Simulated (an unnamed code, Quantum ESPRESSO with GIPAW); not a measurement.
# MgAl2C2: from the crystal structure to its NMR spectrum

Wanted: NMR shieldings and quadrupolar couplings for each site of MgAl2C2.

Method: DFT, PBEsol, plane-wave PAW (pslibrary 1.0.0 recipes), scalar-relativistic, GIPAW; a patched development version of the program, in Quantum ESPRESSO with GIPAW 8.0dev (patched build).

## Step 1: The structure

It takes space group P-3m1 (No. 164, trigonal). Conventional cell: a = 3.377 Å, b = 3.377 Å, c = 5.817 Å, α = 90.00°, β = 90.00°, γ = 120.00°. Nearest to Al lie 4 C at 2.00 to 2.21 Å. Nearest to Mg lie 6 C at 2.50 Å. C has 4 Al at 2.00 to 2.21 Å and 3 Mg at 2.50 Å nearest. Farther neighbours are not listed.

The cell is an entry of the Crystallography Open Database; it need not be the form that is stable at ambient conditions.

This structure had its atoms relaxed beforehand (DFT, PBEsol, plane-wave PAW (pslibrary 1.0.0 recipes), Quantum ESPRESSO with GIPAW), starting from the database entry, since shieldings follow bond lengths closely.

## Step 2: The SCF step

First the ground state. The response equations take the occupied wavefunctions as exact, so conv_thr is set much tighter than for an energy. No empty states are asked for: the response is solved without them. The mesh has a spacing of 0.24 Å⁻¹ at most. The PAW files were made with ld1.x from the pslibrary 1.0.0 recipes, with GIPAW reconstruction switched on.

scf.in reads:

```
&control
  calculation = 'scf'
  prefix = 'x'
  outdir = './tmp/'
  pseudo_dir = './'
/
&system
  ibrav = 0
  nat = 5
  ntyp = 3
  ecutwfc = 65
  ecutrho = 390
  nbnd = 12
/
&electrons
  conv_thr = 1.0d-10
  mixing_beta = 0.7
  electron_maxstep = 100
/
ATOMIC_SPECIES
  Al 26.982 Al.pbesol-n-kjpaw_psl.1.0.0-gipaw.UPF
  Mg 24.305 Mg.pbesol-spnl-kjpaw_psl.1.0.0-gipaw.UPF
  C 12.011 C.pbesol-n-kjpaw_psl.1.0.0-gipaw.UPF
CELL_PARAMETERS angstrom
  3.37700000 0.00000000 0.00000000
  -1.68850000 2.92456779 0.00000000
  0.00000000 0.00000000 5.81700000
ATOMIC_POSITIONS crystal
  Al 0.66666667 0.33333333 0.64989014
  Al 0.33333333 0.66666667 0.35010986
  Mg -0.00000000 -0.00000000 0.00000000
  C 0.66666667 0.33333333 0.26987959
  C 0.33333333 0.66666667 0.73012041
K_POINTS automatic
  9 9 5 0 0 0
```

The run is started by

```console
$ mpirun -np 4 pw.x -nk 4 -in scf.in > scf.out
```

Log:

```text
using ibrav=0 with symmetry is DISCOURAGED, use correct ibrav instead

     bravais-lattice index     =            0
     lattice parameter (alat)  =       6.3816  a.u.
     unit-cell volume          =     387.6934 (a.u.)^3
     number of atoms/cell      =            5
     number of atomic types    =            3
     number of electrons       =        24.00
     number of Kohn-Sham states=           12
     kinetic-energy cutoff     =      65.0000  Ry
     charge density cutoff     =     390.0000  Ry
     scf convergence threshold =      1.0E-10
     mixing beta               =       0.7000
     number of iterations used =            8  plain     mixing
     Exchange-correlation= SLA-PW-PSX-PSC
                           (   1   4  10   8   0   0   0)
[...]
Al                3.00    26.98200     Al( 1.00)
     Mg               10.00    24.30500     Mg( 1.00)
     C                 4.00    12.01100     C ( 1.00)

     12 Sym. Ops., with inversion, found
[...]
number of k points=    50
[...]
Dense  grid:    50343 G-vectors     FFT dimensions: (  45,  45,  72)

     Smooth grid:    27465 G-vectors     FFT dimensions: (  36,  36,  60)

     Check: negative core charge=   -0.000009

     Initial potential from superposition of free atoms

     starting charge      23.9946, renormalised to      24.0000
     Starting wfcs are   21 randomized atomic wfcs

     Self-consistent Calculation

     iteration #  1     ecut=    65.00 Ry     beta= 0.70
     Davidson diagonalization with overlap
     ethr =  1.00E-02,  avg # of iterations =  2.0

     total energy              =    -253.31061360 Ry
     estimated scf accuracy    <       1.10004375 Ry

     iteration #  2     ecut=    65.00 Ry     beta= 0.70
     Davidson diagonalization with overlap
     ethr =  4.58E-03,  avg # of iterations =  3.5

     total energy              =    -253.71674411 Ry
     estimated scf accuracy    <       0.62409347 Ry

     iteration #  3     ecut=    65.00 Ry     beta= 0.70
     Davidson diagonalization with overlap
     ethr =  2.60E-03,  avg # of iterations =  2.1

     total energy              =    -253.77110229 Ry
     estimated scf accuracy    <       0.05165680 Ry

[...]
total energy              =    -253.80951527 Ry
[...]
iteration # 18     ecut=    65.00 Ry     beta= 0.70
     Davidson diagonalization with overlap
     ethr =  3.70E-12,  avg # of iterations =  4.1

     total energy              =    -253.80951527 Ry
     estimated scf accuracy    <          3.5E-10 Ry

     iteration # 19     ecut=    65.00 Ry     beta= 0.70
     Davidson diagonalization with overlap
     ethr =  1.46E-12,  avg # of iterations =  2.0

     End of self-consistent calculation
     [one-electron energies left out]

!    total energy              =    -253.80951527 Ry
     total all-electron energy =     -1521.007412 Ry
     estimated scf accuracy    <          8.5E-11 Ry

     The total energy is the sum of the following terms:
     one-electron contribution =     -99.78135065 Ry
     hartree contribution      =      58.27255638 Ry
     xc contribution           =     -31.85298259 Ry
     ewald contribution        =     -86.88713126 Ry
     one-center paw contrib.   =     -93.56060714 Ry

     convergence has been achieved in  19 iterations
[...]
JOB DONE.
```

Wall time 36 s (4 MPI ranks of Arm Neoverse V1, shared host); peak memory 0.61 GiB.

It converged in 19 cycles to an estimated accuracy of 9e-11 Ry, on 50 irreducible k-points.

## Step 3: Magnetic response

A uniform field breaks periodicity, so gipaw.x applies it as a wave of small q and takes the limit. It solves for the first-order states, builds the induced current and gets the field at each nucleus by Biot–Savart; the PAW spheres add what the smooth waves miss near the nuclei. pawproj makes the reconstruction use the PAW data sets' own projectors.

nmr.in reads:

```
&inputgipaw
  job = 'nmr'
  prefix = 'x'
  tmp_dir = './tmp/'
  restart_mode = 'from_scratch'
  verbosity = 'low'
  q_gipaw = 0.01
  spline_ps = .true.
  conv_threshold = 1.0d-11
  use_nmr_macroscopic_shape = .false.
  pawproj(1) = .true.
  pawproj(2) = .true.
  pawproj(3) = .true.
/
```

The run is started by

```console
$ mpirun -np 4 gipaw.x -in nmr.in > nmr.out
```

Log:

```text
[banner, memory and clock lines left out]
[a note of our patched build left out]

     Parallelizing q-star over 1 images

     IMPORTANT: XC functional enforced from input :
     Exchange-correlation= PBESOL
                           (   1   4  10   8   0   0   0)
     Any further DFT definition will be discarded
     Please, verify this is what you really want

     Check: negative core charge=   -0.000009
[...]
WARNING: some symmetry operations do not permute x, y and z, so the susceptibility and the shape term are
     wrong: all shieldings move alike (in wurtzite BN nosym gave 13 and 6 ppm more at 3 and 6 points an axis).
     Run pw.x with nosym, and raise the mesh until the susceptibility stays

     alpha_pv=    149.6148 eV

     spline_ps is .false., expect some extrapolation errors

     q-space interpolation up to    78.00 Rydberg

     GIPAW job: nmr
     NMR macroscopic correction: no
[...]
Computing the magnetic susceptibility     isolve=0    ethr=  0.1000E-10
     Starting from scratch
     k-point #    1 of    50      pool #  1    cpu time:       1.4
[...]
End of magnetic susceptibility calculation

     f-sum rule (1st term):
           -20.3161         -0.0000          0.0000
            -0.0000        -20.3161          0.0000
             0.0000          0.0000        -20.3062

     f-sum rule (2nd term):
            -0.2226          0.0000          0.0000
             0.0000         -0.2226          0.0000
             0.0000          0.0000         -0.2226

     f-sum rule (should be   -20.5199):
           -20.5387         -0.0000          0.0000
            -0.0000        -20.5387          0.0000
             0.0000          0.0000        -20.5288

[... susceptibilities left out ...]
     Contributions to the NMR chemical shifts: -------------------------------

     Macroscopic shape contribution in ppm:                    0.00
             0.0000          0.0000          0.0000
             0.0000          0.0000          0.0000
             0.0000          0.0000          0.0000

     Core contribution in ppm:

     Atom  1  Al  pos: (  0.500000  0.288675  1.119458)  core sigma:         765.91
     Atom  2  Al  pos: ( -0.000000  0.577350  0.603076)  core sigma:         765.91
     Atom  3  Mg  pos: (  0.000000  0.000000  0.000000)  core sigma:         412.20
     Atom  4  C   pos: (  0.500000  0.288675  0.464877)  core sigma:         199.99
     Atom  5  C   pos: ( -0.000000  0.577350  1.257658)  core sigma:         199.99

     Bare contribution in ppm:

     Atom  1  Al  pos: (  0.500000  0.288675  1.119458)  bare sigma:         -22.36
[...]
Atom  2  Al  pos: ( -0.000000  0.577350  0.603076)  bare sigma:         -22.36
[...]
Atom  3  Mg  pos: (  0.000000  0.000000  0.000000)  bare sigma:          97.22
[...]
Atom  4  C   pos: (  0.500000  0.288675  0.464877)  bare sigma:         -20.62
[...]
Atom  5  C   pos: ( -0.000000  0.577350  1.257658)  bare sigma:         -20.62
[...]
Diamagnetic contribution in ppm:

     Atom  1  Al  pos: (  0.500000  0.288675  1.119458)  dia sigma:           2.54
[...]
Atom  2  Al  pos: ( -0.000000  0.577350  0.603076)  dia sigma:           2.54
[...]
Atom  3  Mg  pos: (  0.000000  0.000000  0.000000)  dia sigma:         167.95
[...]
Atom  4  C   pos: (  0.500000  0.288675  0.464877)  dia sigma:           4.43
[...]
Atom  5  C   pos: ( -0.000000  0.577350  1.257658)  dia sigma:           4.43
[...]
Paramagnetic contribution in ppm:

     Atom  1  Al  pos: (  0.500000  0.288675  1.119458)  para sigma:        -320.09
[...]
Atom  2  Al  pos: ( -0.000000  0.577350  0.603076)  para sigma:        -320.09
[...]
Atom  3  Mg  pos: (  0.000000  0.000000  0.000000)  para sigma:         235.11
[...]
Atom  4  C   pos: (  0.500000  0.288675  0.464877)  para sigma:         -50.79
[...]
Atom  5  C   pos: ( -0.000000  0.577350  1.257658)  para sigma:         -50.79
[...]
Paramagnetic US occ-occ contribution in ppm:

     Atom  1  Al  pos: (  0.500000  0.288675  1.119458)  para_oo sigma:          -0.80
[...]
Atom  2  Al  pos: ( -0.000000  0.577350  0.603076)  para_oo sigma:          -0.80
[...]
Atom  3  Mg  pos: (  0.000000  0.000000  0.000000)  para_oo sigma:          -0.61
[...]
Atom  4  C   pos: (  0.500000  0.288675  0.464877)  para_oo sigma:          -0.19
[...]
Atom  5  C   pos: ( -0.000000  0.577350  1.257658)  para_oo sigma:          -0.19
[...]
Paramagnetic US L_R Q_R contribution in ppm:

     Atom  1  Al  pos: (  0.500000  0.288675  1.119458)  para_lq sigma:           5.56
[...]
Atom  2  Al  pos: ( -0.000000  0.577350  0.603076)  para_lq sigma:           5.56
[...]
Atom  3  Mg  pos: (  0.000000  0.000000  0.000000)  para_lq sigma:        -362.81
[...]
Atom  4  C   pos: (  0.500000  0.288675  0.464877)  para_lq sigma:         -26.87
[...]
Atom  5  C   pos: ( -0.000000  0.577350  1.257658)  para_lq sigma:         -26.87
[...]
Total NMR chemical shifts in ppm: ---------------------------------------
     (adopting the Simpson convention for anisotropy and asymmetry)-----------

     Atom  1  Al  pos: (  0.500000  0.288675  1.119458)  Total sigma:         430.75
           439.8319          0.0000          0.0000
             0.0000        439.8319         -0.0000
             0.0000         -0.0000        412.5814

     Al      1    anisotropy:    -27.25    eta:    0.0000
[...]
Atom  2  Al  pos: ( -0.000000  0.577350  0.603076)  Total sigma:         430.75
[... its tensor is left out ...]
     Atom  3  Mg  pos: (  0.000000  0.000000  0.000000)  Total sigma:         549.06
           551.0969         -0.0000          0.0000
             0.0000        551.0969          0.0000
            -0.0000          0.0000        544.9788

     Mg      3    anisotropy:     -6.12    eta:    0.0000
[...]
Atom  4  C   pos: (  0.500000  0.288675  0.464877)  Total sigma:         105.94
            98.1075          0.0000          0.0000
             0.0000         98.1075         -0.0000
            -0.0000          0.0000        121.6103

     C       4    anisotropy:     23.50    eta:    0.0000
[...]
Atom  5  C   pos: ( -0.000000  0.577350  1.257658)  Total sigma:         105.94
[... its tensor is left out ...]
```

Wall time 6.3 min (4 MPI ranks); peak memory 0.35 GiB.

The f-sum rule is met to 0.019 of 20.5 (0.09 %). Converged shieldings require that this miss be small, but a small miss does not prove them. gipaw.x warns that with these symmetry operations the susceptibility and the shape term are unreliable; the other terms are not touched.

From the symmetric part of each tensor, with principal values σ11 ≤ σ22 ≤ σ33: σ_iso is their mean, the span is σ33 − σ11 and the skew 3(σ_iso − σ22)/span. (gipaw.x prints an anisotropy in another convention.)

| site | atom no. | atoms in cell | σ_iso (ppm) | span (ppm) | skew |
| --- | --- | --- | --- | --- | --- |
| Al | 1 | 2 | 430.7 | 27.3 | -1.00 |
| Mg | 3 | 1 | 549.1 | 6.1 | -1.00 |
| C | 4 | 2 | 105.9 | 23.5 | 1.00 |

The macroscopic shape term is switched off. Differences within the crystal don't depend on it, but shieldings of different compounds can't be compared to better than a few ppm without it.

An axis of order three or more runs through Al, Mg and C, so two principal values coincide and the skew is ±1. In this run the largest span is that of Al (site symmetry 3m), with principal values 412.6, 439.8 and 439.8 ppm.

How the isotropic values are made up (ppm). The core part is that of the free atom's core; bare is the current of the smooth valence states; the last two are what the PAW spheres add to the diamagnetic and the paramagnetic current:

```
site   core   bare  reconstruction, dia  reconstruction, para
  Al  765.9  -22.4                  2.5                -315.3
  Mg  412.2   97.2                167.9                -128.3
   C  200.0  -20.6                  4.4                 -77.9
```

(Part 1 of 2 ends here.)

[Banner, clock, file and message-heading lines were taken out of the pw.x and gipaw.x logs.]

[Logs are printed without paths, hosts, clocks, repeated set-up lines and the standing remarks that a program may print on its own settings, such as how far it seeks lower states.]

[Hosts, paths, dates, database ids (printed as entryN), source tags and the programs' standing remarks are cut or masked in the printed files.]

[Where no reference line passes its bar on scatter, no shift is given, so a measured shift of this compound may stand uncompared.]
